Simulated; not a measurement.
# Optical spectrum of H2PtO2 (model structure), level by level, part 2 of 2

Settings are changed, step by step, from a base run on H2PtO2 (model structure). The cell was made here by substitution or stacking, whether or not such a phase is known.

DFT, PBE, plane-wave PAW, default files, scalar-relativistic, independent-particle optical response without local fields.

So far. Step 4 (Functional r2SCAN): The strongest peak goes from 5.29 to 5.56 eV, at 2.0 times the base run's time. Step 6 (Spin-orbit coupling): The strongest peak goes from 5.29 to 5.45 eV, at 6.7 times the base run's time.

## 7. Functional PBEsol (continued)

The runs together. Table of absorbance of the free sheet by photon energy; read off at these points:

```csv
photon energy (eV),base run (%),functional PBEsol (%)
0.500,3.38,3.26
0.700,7.41,7.46
0.750,6.73,6.82
1.000,2.21,2.25
1.250,0.724,0.731
1.500,0.203,0.195
1.750,0.138,0.0982
2.000,0.464,0.464
2.250,1.44,1.52
2.500,3.09,3.22
2.750,3.99,3.93
3.000,2.02,2.08
3.250,1.13,1.17
3.500,0.803,0.859
3.750,0.706,0.754
4.000,0.699,0.749
4.250,0.775,0.813
4.500,2.06,1.88
4.750,4.91,4.97
5.000,4.97,5.17
5.250,9.14,9.24
5.300,9.31,9.48
5.500,6.63,6.64
5.750,6.13,6.22
6.000,4.94,5.25
6.250,3.21,3.46
6.500,3.14,3.23
6.750,3.58,3.87
7.000,3.71,4.10
7.250,4.17,4.14
7.500,3.48,3.54
7.750,3.39,3.46
8.000,3.92,3.94
8.150,4.25,4.38
8.250,3.96,4.14
8.500,2.82,3.08
8.750,2.77,2.80
9.000,4.34,4.06
9.050,4.44,4.18
9.250,3.61,3.65
9.500,3.47,3.57
9.750,3.20,3.46
10.000,3.65,3.71
10.250,5.10,5.31
10.350,5.25,5.60
10.500,4.82,5.12
10.750,4.56,4.33
11.000,4.61,4.14
11.250,4.67,4.64
11.500,4.72,5.00
11.750,3.37,3.56
12.000,3.22,3.18
```

The strongest peak stays at 5.29 eV, at about the same cost.

## 8. Line width, 0.3 eV

Only the lines' width or shape changes, not the transitions.

This step: DFT, PBE, plane-wave PAW, default files, scalar-relativistic, independent-particle optical response without local fields.

Contents of input.yaml:

```yaml
crystal:
  lattice:
    - [3.6693323065, -3.3e-09, 0.0]
    - [-1.8346661504, 3.177734994, 0.0]
    - [0.0, 0.0, 18.5]
  atoms:
    - { symbol: Pt, position: [0.3333333333, 0.6666666667, 0.5] }
    - { symbol: O, position: [0.0, 0.0, 0.5417539157] }
    - { symbol: O, position: [0.6666666667, 0.3333333333, 0.4582460843] }
    - { symbol: H, position: [0.0, 0.0, 0.5945611181] }
    - { symbol: H, position: [0.6666666667, 0.3333333333, 0.4054388819] }
kpoints:
  mp_grid: { grid: [11, 11, 1] }
scf:
  occupations: { method: fermi_dirac, width: 0.05 }
hamiltonian:
  xc: pbe
  pseudopotentials: { kind: paw }
output:
  optics:
    e_range: [0, 12]
    de: 0.05
    sigma: 0.3
    drude_damping: 0.03
    nscf_kmesh: { grid: [15, 15, 1] }
    bands: { spectra_wanted_up_to: 12 }
```

Launch:

```
$ dft run input.yaml --threads 4 --pin off --max-ram 8192MiB --backend cpu --events-out ev --progress --plain --runs-dir out
```

Wall time 14 s (4 threads of Intel Xeon 6975P-C (Granite Rapids), shared host); peak memory 1.5 GiB.

Numbers from this step:

| Item | Value |
| --- | --- |
| strongest absorbance peak | 5.330 eV |
| peak absorbance | 7.631 % |
| bands summed | 63 |
| spectra valid up to | 18.87 eV |
| program's estimate of the k-sum error in Im epsilon | 0.04 % |
| electrons in the f-sum | 14.75 |

The runs together. The absorbance of the free sheet by photon energy; read off at these points:

```
photon energy (eV)  base run (%)  line width, 0.3 eV (%)
             0.500          3.38                    3.15
             0.700          7.41                    5.06
             0.750          6.73                    5.16
             1.000          2.21                    3.31
             1.250         0.724                    1.18
             1.500         0.203                   0.370
             1.750         0.138                   0.238
             2.000         0.464                   0.601
             2.250          1.44                    1.55
             2.500          3.09                    2.87
             2.750          3.99                    3.32
             3.000          2.02                    2.30
             3.250          1.13                    1.31
             3.500         0.803                   0.885
             3.750         0.706                   0.737
             4.000         0.699                   0.737
             4.250         0.775                    1.07
             4.500          2.06                    2.37
             4.750          4.91                    4.26
             5.000          4.97                    5.88
             5.250          9.14                    7.49
             5.300          9.31                    7.61
             5.350          8.90                    7.62
             5.500          6.63                    7.14
             5.750          6.13                    6.01
             6.000          4.94                    4.85
             6.250          3.21                    3.64
             6.500          3.14                    3.31
             6.750          3.58                    3.51
             7.000          3.71                    3.78
             7.250          4.17                    3.92
             7.500          3.48                    3.65
             7.750          3.39                    3.53
             8.000          3.92                    3.80
             8.150          4.25                    3.84
             8.250          3.96                    3.70
             8.500          2.82                    3.10
             8.750          2.77                    3.13
             9.000          4.34                    3.78
             9.050          4.44                    3.84
             9.250          3.61                    3.75
             9.500          3.47                    3.47
             9.750          3.20                    3.40
            10.000          3.65                    3.87
            10.250          5.10                    4.68
            10.350          5.25                    4.83
            10.500          4.82                    4.82
            10.750          4.56                    4.63
            11.000          4.61                    4.63
            11.250          4.67                    4.65
            11.500          4.72                    4.38
            11.750          3.37                    3.68
            12.000          3.22                    3.42
```

The strongest peak goes from 5.29 to 5.33 eV, at about the same cost.

## 9. Runs side by side

Missteps, static runs and runs along another axis are left out of this table.

Times are for 4 threads of Intel Xeon 6975P-C (Granite Rapids), shared host. The runs compared:

```
no.                  run  strongest absorbance peak (eV)  time  memory (GiB)
  1             spectrum                           5.289  13 s           1.6
  2    functional r2SCAN                           5.563  26 s           1.8
  3  spin-orbit coupling                           5.453  86 s           2.1
  4    functional PBEsol                           5.294  13 s           1.6
  5   line width, 0.3 eV                           5.330  14 s           1.5
```

## 10. Results

| Property | Result |
| --- | --- |
| strongest absorbance peak | 5.29 eV |
| peak absorbance | 9.32 % |

**Reading.** In the base run the highest peak of the absorbance, the carriers’ rise at the lowest energies apart, is 9.3 % of normally incident light, at 5.29 eV (E ∥ x, up to 12 eV). The carriers' damping of 0.03 eV is typed, not computed; it shapes the response at the lowest energies. The run has no spin polarisation; magnetic order or correlation, untested here, could change the spectrum. Spin-orbit coupling is left out of the base run although heavy atoms are present. In the base run the cell is 18.5 Å high, and the in-plane polarisability is (ε − 1) times that height over 4π; a run in another cell uses its own height. The Fermi-Dirac width of 0.05 eV acts as an electron temperature of 580 K in the carriers' term.

[Logs are printed without paths, hosts, clocks, repeated set-up lines and the standing remarks that a program may print on its own settings, such as how far it seeks lower states.]

[Hosts, paths, dates, database ids (printed as entryN), source tags and the programs' standing remarks are cut or masked in the printed files.]
